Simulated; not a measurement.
# V_P in BP (F-43m), charge +3, part 2 of 2

One charge state (+3) of a vacancy in BP (F-43m), run in a cell of 54 host atoms with 1 P taken out.

Plane-wave PAW DFT, r2SCAN; relaxation and single points of a defect supercell at fixed charge in a uniform background.

So far: The structure; Geometry, r2SCAN.

### Step 3. Levels and charges at this geometry

Level of this step: plane-wave PAW DFT, r2SCAN; single point of a charged defect supercell on the structure relaxed with r2SCAN; PAW set soft_1.

This run also reports how far each state near the gap is spread.

Contents of qp3.point/input.yaml:

```yaml
crystal:
  checkpoint: "../qp3.relax.run"
  host: checkpoint
total_charge: 3
basis:
  ecutwfc: 500
  xc_grid: 2
hamiltonian:
  xc: r2scan
  pseudopotentials: { kind: paw, paw: { folder: soft_1 } }
kpoints:
  mp_grid: { grid: [2, 2, 2], shift: [0.5, 0.5, 0.5] }
scf:
  occupations: { method: fixed }
  max_iter: 60
output:
  forces: true
  eigenvalues: true
  charged_corrections:
    epsilon: 9.31
    static_epsilon: 9.42
    defect_position: [0.25, 0.583333, 0.583333]
  eigenstates: { localisation: true }
  populations: true
checkpoint:
  read: "../qp3.relax.run"
  write: "../qp3.point.run"
  compress: false
  write_wavefunctions: false
  write_every: 100000
```

On the command line:

```console
$ dft run input.yaml --threads 4 --pin off --max-ram 7536MiB --backend cpu --events-out ev --progress --plain --runs-dir out
```

Numbers of over 12 decimals in the logs are rounded to 6 here.

The program printed:

```text
[...]
crystal.checkpoint: the structure is that of <dir>, a `relax` run, at its step 16: its result, under r2scan at a charge of 3 e; 53 atoms read, 0 with a starting moment; crystal.structure_sha256 for this input is
[...]
Crystal: 53 atoms, lattice volume = 658.912 Å³
Basis set: ecut = 500 eV, 16625 PW (Γ), exchange–correlation on 144×144×144 points (8 copies of the dense FFT grid, shifted against one another)
Bands: 157, of which v1, the nominal top of the filled ones, is band 104 counted from 1 (103 counted from 0)
Symmetry: 1 space group operations
[...]
k-points: 4 of 8 (time reversal used)
[...]
SCF iter   1: F=—  HF=-24010.257240 eV  |F-HF|=—  |Δ(HF+E_count)|=         —  Δρ=5.93e-7  dr2=1.79e-9  dr2_τ=2.36e-11  ethr=2.73e-12  ⟨swp⟩=3.0  Hψ=1463  notcnv=0
[...]
SCF iter   2: F=-24010.257240 eV  HF=-24010.257240 eV  |F-HF|=3.89e-10  |Δ(HF+E_count)|=  5.64e-10  Δρ=3.60e-7  dr2=6.56e-10  dr2_τ=5.70e-12  ethr=1.00e-12  ⟨swp⟩=2.0  Hψ=1060  notcnv=0
SCF 1 converged in 2 iterations: F = -24010.257240 eV  dr2 = 6.56e-10
[...]
SCF converged after 2 iterations
Free energy (F): -24010.257240 eV
[...]
Internal energy: -24010.257240 eV  (E = F + TS)
E sigma→0 (E₀):  -24010.257240 eV
Fermi energy:    7.788602 eV
[...]
--- Forces (eV/Å), atoms counted from 1 ---
  atom   1  B      0.00463696    -0.00506342     0.00054465
  atom   2  P     -0.00447079     0.00316123    -0.00017008
  [... 3 atoms left out ...]
  atom   6  P      0.00295949     0.00360188     0.00069230
  [... 4 atoms left out ...]
  atom  11  P     -0.00141360     0.00412001    -0.00039177
  [... 4 atoms left out ...]
  atom  16  B      0.00115714    -0.00146529     0.00245221
  [... 4 atoms left out ...]
  atom  21  P     -0.00127386     0.00254408    -0.00440982
  [... 5 atoms left out ...]
  atom  27  P     -0.00288364     0.00276179    -0.00250348
  atom  28  B      0.00063679     0.00195991     0.00341158
  [... 3 atoms left out ...]
  atom  32  B     -0.00068020    -0.00035007     0.00017389
  [... 1 atom left out ...]
  atom  34  B     -0.00105595     0.00039170     0.00018144
  [... 12 atoms left out ...]
  atom  47  P      0.00140094     0.00450040    -0.00170268
  [... 3 atoms left out ...]
  atom  51  P     -0.00040255     0.00243928    -0.00075548
  [... 2 atoms left out ...]
  max |Σ_I F_I| component: 4.39e-3 eV/Å
--- Charged-cell corrections in eV (Makov–Payne, q = +3.000 e, ε = 9.310 of the electrons, 9.420 with the ions) ---
[...]
E_corr1          = +2.310176  (monopole, q²α_M/2εL)
  F Makov-Payne    = n/a  (the rows are of the electrons' constant alone; dft place-levels tells what screens the charge)
[...]
--- Band table (eV) ---
[...]
[... further k-points left out ...]
--- Löwdin populations: 53 sites ---
  site symbol       q [e]
     0      B      3.5608
     1      P      4.2964
  [... 3 atoms left out ...]
     5      P      4.2866
  [... 4 atoms left out ...]
    10      P      4.2862
  [... 4 atoms left out ...]
    15      B      3.2842
  [... 4 atoms left out ...]
    20      P      4.2866
  [... 5 atoms left out ...]
    26      P      4.2863
    27      B      3.2800
  [... 3 atoms left out ...]
    31      B      3.2839
  [... 1 atom left out ...]
    33      B      3.2731
  [... 12 atoms left out ...]
    46      P      4.2858
  [... 3 atoms left out ...]
    50      P      4.2865
  [... 2 atoms left out ...]
  spilling = 0.008253 (of n_electrons = 208.000000)
```

The job ended after 14 s (4 threads of Intel Xeon Platinum 8375C at 2.90GHz (Ice Lake), shared host; peak memory 2.6 GiB; 52 s of CPU time).

States next to the filling edge at the first k-point, on the run's own zero (eigenstates.tsv). The participation number counts the atoms that a state is spread over, of 53; bands count from 0.

```tsv
spin	band	energy (eV)	occupation	participation	largest share on	share
both	98	6.829	2.00	44.1	B18	0.03
both	99	7.016	2.00	47.7	B42	0.03
both	100	7.068	2.00	47.8	B14	0.04
both	101	7.098	2.00	43.9	B9	0.04
both	102	7.597	2.00	11.0	B16	0.15
both	103	7.789	2.00	44.7	B9	0.04
both	104	7.868	0.00	44.1	B9	0.04
both	105	9.525	0.00	7.4	B34	0.34
both	106	9.904	0.00	11.5	B16	0.20
both	107	9.909	0.00	11.7	B28	0.26
both	108	10.354	0.00	46.5	B28	0.06
```

Under r2SCAN at the first k-point of a 2×2×2 shifted mesh, the highest filled state is spread over 45 of 53 atoms, and the lowest empty one, 0.08 eV above it, is spread over 44 of 53 atoms.

Löwdin populations of the atoms near the centre, and their excess over far atoms of the same element, which can also hold differences between inequivalent host sites (the log counts sites from 0):

```tsv
atom	distance from the centre (Å)	electrons	excess
B16	2.37	3.284	-0.257
B28	2.38	3.280	-0.261
B34	2.38	3.273	-0.268
B32	2.38	3.284	-0.257
P47	3.26	4.286	-0.004
P11	3.26	4.286	-0.003
P6	3.26	4.287	-0.003
P21	3.27	4.287	-0.003
```

From the caveats of place-levels on the r2SCAN run of this state at a 2×2×2 shifted mesh, each cut to its opening words:

- charge +3: it parts from the run at its places by a charge that spreads by about 1.5 Å along one vector (1.4 Å or more is wide), by its potential at epsilon 9.31, taken [...]
- charge +3: a band-filling correction moves a carrier to the host's band edge, which changes its energy by -1.623 eV
- charge +3: its alignment with the host at atomic sites is doubtful: the mean over the far sites moves by -0.2477 eV from their farther parts to their nearer, more than [...]

### Step 4. Summary of results

```
charge                                                                 : +3
total moment                                                           : none, the run has no spin polarisation
energy gained in the first finished relaxation of this state as set up : 2.79 eV, from the randomly displaced start
largest displacement from the ideal sites                              : 0.39 Å
atoms nearest to the centre                                            : B 2.37, B 2.38, B 2.38, B 2.38, P 3.26, P 3.26, P 3.26, P 3.27, P 3.27, P 3.27, P 3.27, P 3.27, P 3.27, P 3.27 Å
highest filled state at the first k-point                              : spread over 45 of 53 atoms
lowest empty state at the first k-point                                : 0.08 eV above it, spread over 44 of 53 atoms
```

In words: At charge +3 the cell relaxes by 2.79 eV from its start (a figure that depends in part on that start) in its first finished relaxation; after the last one (r2SCAN) atoms stand up to 0.39 Å from the ideal sites; at the first k-point the highest filled state is spread over 45 of 53 atoms and the lowest empty one lies 0.08 eV above it. place-levels (r2SCAN) holds charge +3 at 0 μB (lowest) and 2 μB (0.26 eV over the lowest), and puts (+3/+2) at 0.00 eV (with band filling) (no change of the lowest state) above the valence top, with a gap of 1.47 eV. The energy fell by 2.786 eV from the randomly displaced start; against the sites as typed, B34 ends farthest off, by 0.39 Å, once the mean shift is taken out. Against a neutral run at the same places, place-levels reads the difference in charge as wide (1.49 Å where it is widest against the cell, wide from 1.38 Å); the carrier so read can be that of either run. Under r2SCAN at a 2×2×2 shifted mesh, the place-levels run that reads this state adds a band-filling term of -1.62 eV, which it does where it finds carriers beyond a band edge of the host. What this leaves open: r2SCAN makes the gap too small and tends to spread out bound carriers.

[Logs are printed without paths, hosts, clocks, repeated set-up lines and the standing remarks that a program may print on its own settings, such as how far it seeks lower states.]

[Hosts, paths, dates, database ids (printed as entryN), source tags and the programs' standing remarks are cut or masked in the printed files.]

[A defect's name tells the site on which it was built; relaxed atoms can leave that site.]

[For some hosts the program warned that the k-mesh of the response run may be too coarse for force constants and the static dielectric constant; such warnings are not shown here.]
